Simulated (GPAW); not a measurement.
# Extrapolating the RPA correlation energy of zinc-blende GaP to a complete basis

The correlation energy in the random-phase approximation (RPA) converges slowly with the number of plane waves that describe the response of the electrons, while the cost of the calculation climbs steeply. Anyone who needs a total energy, for instance to compare a crystal with its free atoms, must therefore extrapolate. For zinc-blende GaP we take five affordable cutoffs and ask three things: what limit they point to, whether they predict a sixth and higher cutoff, and what the rate of convergence says of the electron density.

## Where the power law comes from

We use Hartree atomic units and begin with a uniform gas of $N_e$ electrons in a volume $V$, with density $n=N_e/V$. At large momentum transfer $q$ two approximations hold. The initial momenta of the electrons can be neglected beside $q$. Of the RPA series only the second-order ring survives, since each further interaction brings another factor of order $n/q^4$.

In that ring, two electrons scatter into plane waves $\mathbf q$ and $-\mathbf q$. The matrix element is $(4\pi/q^2)/V$ and the energy cost is $q^2/2+q^2/2=q^2$. With $N_e^2/2$ pairs, the part of the energy beyond a cutoff $q_c$ is

$$
\Delta E=-\frac{V}{2}\,n^2\int_{q>q_c}\frac{d^3q}{(2\pi)^3}\,\frac{(4\pi/q^2)^2}{q^2}
=-4n^2V\int_{q_c}^{\infty}\frac{dq}{q^4}
=-\frac{4}{3}\,\frac{n^2V}{q_c^3}.
$$

A calculation cut off at $E_c=q_c^2/2$ lacks this part, so that

$$
E(E_c)=E_\infty+A\,E_c^{-3/2},\qquad A=\frac43\,\frac{n^2V}{2^{3/2}}.
$$

In a crystal, scattering with large $q$ is a short-range event: the two electrons must meet at the same place. The factor $n^2$ then becomes the cell average $\langle n^2\rangle$ of $n(\mathbf r)^2$.

With $X=10^4\,(E_c/\mathrm{eV})^{-3/2}$ the law is a straight line, $E=E_\infty+bX$.

## The line through five cutoffs

| quantity | symbol | value | unit | origin |
| --- | --- | --- | --- | --- |
| response cutoff of the withheld run | $E_c^*$ | 300 | eV | setting of the series |
| volume of the cell | $V$ | 40.48 | Å³ | from the cell |
| next to highest fitted cutoff | $E_{c,1}$ | 240 | eV | setting of the series |
| highest fitted cutoff | $E_{c,2}$ | 270 | eV | setting of the series |
| energy there (from the table) | $E_1$ | −11.325 | eV | computed [1] |
| energy there (from the table) | $E_2$ | −11.386 | eV | computed [1] |
| valence electrons in the cell | $N_e$ | 8 | – | computed [2] |

[1] Computed: GPAW 26.7.0, EXX+RPA on LDA, plane waves, PAW.

[2] Computed: GPAW 26.7.0, DFT, LDA, plane waves, PAW.

Constants: $E_h$ = 27.211 eV; $a_B$ = 0.52918 Å.

The eight electrons are the valence electrons; the 3d shell of gallium is counted with the core. The energies below are thus valence correlation energies.

Fitted runs; u = X less its mean, w = E less its mean; the sums of the last two columns are S_xx and S_xy (computed: GPAW 26.7.0, EXX+RPA on LDA, plane waves, PAW):

| E_c (eV) | X | E (eV) | u | w | u² | u·w |
| --- | --- | --- | --- | --- | --- | --- |
| 150.0 | 5.4433 | −10.934 | 1.88054 | 0.2676 | 3.5364 | 0.50323 |
| 180.0 | 4.1409 | −11.121 | 0.57814 | 0.0806 | 0.3342 | 0.04660 |
| 210.0 | 3.2860 | −11.242 | −0.27676 | −0.0404 | 0.0766 | 0.01118 |
| 240.0 | 2.6896 | −11.325 | −0.87316 | −0.1234 | 0.7624 | 0.10775 |
| 270.0 | 2.2540 | −11.386 | −1.30876 | −0.1844 | 1.7129 | 0.24134 |
| sum | 17.8138 | −56.008 |  |  | 6.4225 | 0.91010 |
| mean | 3.56276 | −11.2016 |  |  |  |  |

Least squares gives the slope from the two sums and the intercept from the two means:

$$
b=\frac{S_{xy}}{S_{xx}}=\frac{0.91010}{6.4225}=0.1417\ \mathrm{eV},
$$

$$
E_\infty=\bar E-b\bar X=-11.2016-0.1417\times3.56276=-11.7064\ \mathrm{eV}.
$$

Subtracting the line from each energy leaves the residuals.

Residuals of the line, E less (intercept + slope × X) (arithmetic):

| X | E | line | residual |
| --- | --- | --- | --- |
| 5.4433 | −10.934 | −10.9351 | 0.0011 |
| 4.1409 | −11.121 | −11.1196 | −0.0014 |
| 3.2860 | −11.242 | −11.2408 | −0.0012 |
| 2.6896 | −11.325 | −11.3253 | 0.0003 |
| 2.2540 | −11.386 | −11.3870 | 0.0010 |

To obtain the scatter, we square the residuals, add them, divide by $5-2=3$ and take the root. The result is $s=0.0014$ eV, little more than the last printed digit of the energies.

## The step to 300 eV

At the withheld cutoff

$$
X^*=10^4\times300^{-3/2}=1.925,
$$

$$
E^*=-11.7064+0.1417\times1.925=-11.434\ \mathrm{eV}.
$$

The standard error of this prediction grows with the distance from the mean of the fitted points:

$$
\sigma_{\rm pred}=s\sqrt{1+\frac15+\frac{(X^*-\bar X)^2}{S_{xx}}}
=0.0014\,\sqrt{1+0.2+0.4176}=0.0018\ \mathrm{eV}.
$$

Even at this cutoff the energy still missing is

$$
E^*-E_\infty=0.1417\times1.925=0.273\ \mathrm{eV}.
$$

## A rival exponent

To see how much hangs on the power $3/2$, we try a slower approach, $E=E_{\infty,1/E}+B/E_c$, drawn through the two highest fitted cutoffs:

$$
B=\frac{-11.325+11.386}{1/240-1/270}=\frac{0.06100}{4.630\times10^{-4}}=131.8\ \mathrm{eV^2},
$$

$$
E^*_{1/E}=-11.386-131.8\left(\frac1{270}-\frac1{300}\right)=-11.435\ \mathrm{eV},
$$

$$
E_{\infty,1/E}=-11.386-\frac{131.8}{270}=-11.87\ \mathrm{eV}.
$$

The two laws nearly coincide at 300 eV, yet their limits lie 0.16 eV apart. Rounding of the two energies can shift the rival's limit by only about 0.01 eV. Nor does the choice of points matter much: a $3/2$ line through the same two cutoffs ends within about 0.01 eV of the fitted limit. The gap thus comes from the exponent.

The fitted series itself favours $3/2$. The energy falls by about 0.19 eV between 150 and 180 eV and by 0.061 eV between 240 and 270 eV, a ratio of about 3.1. The $E_c^{-3/2}$ law asks for 3.0, the $1/E_c$ law for 2.4.

## The slope of a uniform gas

If the valence electrons were spread evenly, the slope would follow from $N_e$ and $V$ alone. The cell volume is $V/a_B^3=40.48/0.52918^3=273.2$. Conversion to electronvolts brings one factor $E_h$ for the energy and $E_h^{3/2}$ for the cutoff:

$$
b_{\rm unif}=\frac43\,\frac{8^2}{273.2}\times2^{-3/2}\times27.211^{5/2}\times10^{-4}\ \mathrm{eV}
=0.0427\ \mathrm{eV}.
$$

## Comparison

| quantity | model | reference value | unit | model less reference |
| --- | --- | --- | --- | --- |
| correlation energy at the withheld cutoff, E^(−3/2) line | −11.434 | −11.435 (a) | eV | +0.0010 |
| the same, 1/E_c rival | −11.435 | −11.435 (a) | eV | 0 |
| slope of a uniform gas, against the fitted slope | 0.0427 | 0.142 (b) | eV | −0.0993 (−70 %) |
| limit, against the program's own line through the four highest cutoffs, the withheld one included | −11.7064 | −11.71 (c) | eV | +0.0036 |

(a) Full calculation of the withheld cutoff, by GPAW 26.7.0, EXX+RPA on LDA, plane waves, PAW.

(b) The fit above.

(c) Full calculation, as in [1].

The reference at 300 eV is a further RPA calculation of the same kind, so it tests the extrapolation and not the RPA. The line meets it within the standard error of prediction. The rival meets it as well, which shows that one step ahead cannot choose between the laws; the derivation and the full run of cutoffs do that.

The residuals hint at a slight upward curvature, which would place the next point above the line. The computed point lies 0.001 eV below it. There is thus no ground for moving the intercept either way. The program's own limit agrees to the digits given, since the difference in the table lies within the rounding of the reference. But it uses the same law on overlapping data and shows only that the fit is stable.

## What the slope says of GaP

The limit is $-11.71$ eV per cell, provided the $3/2$ law continues to hold beyond the last cutoff. The missing energy matters less for differences between volumes. If the density keeps its shape under compression, $\langle n^2\rangle V$ varies as $1/V$, and a volume change of 1 % alters the missing part at 300 eV by only about 0.003 eV.

The uniform gas gives a slope 70 % too small, and the sign of that miss is required: the mean of $n^2$ is never below the square of the mean. The ratio of the slopes, about 3.3, estimates $\langle n^2\rangle/\langle n\rangle^2$. For a picture, let the electrons fill a fraction $f$ of the cell evenly and leave the rest empty. Then $\langle n^2\rangle=f\,(N_e/fV)^2=\langle n\rangle^2/f$, and $f$ is about 0.30.

This suits an open, tetrahedrally bonded crystal, whose valence electrons gather in the bonds and towards phosphorus and leave wide voids between. The figure is rough. The number of bands was raised together with the cutoff, and too few bands also withhold correlation energy. This should steepen the line, so part of the factor 3.3 probably belongs to the truncation of the bands and not to the density.

Wall times in the study that this comes from, which may hold more runs than are used here (GPAW, LDA, GaP, 2 atoms, cutoff 720 eV), all on 8 MPI ranks of Arm Neoverse V1, shared host:

| run | k-mesh | wall time |
| --- | --- | --- |
| SCF | 8×8×8 | 4.1 s |
| whole script | 6×6×6 | 14 min |

[Starting structures of one or more of these runs were taken from the Crystallography Open Database.]
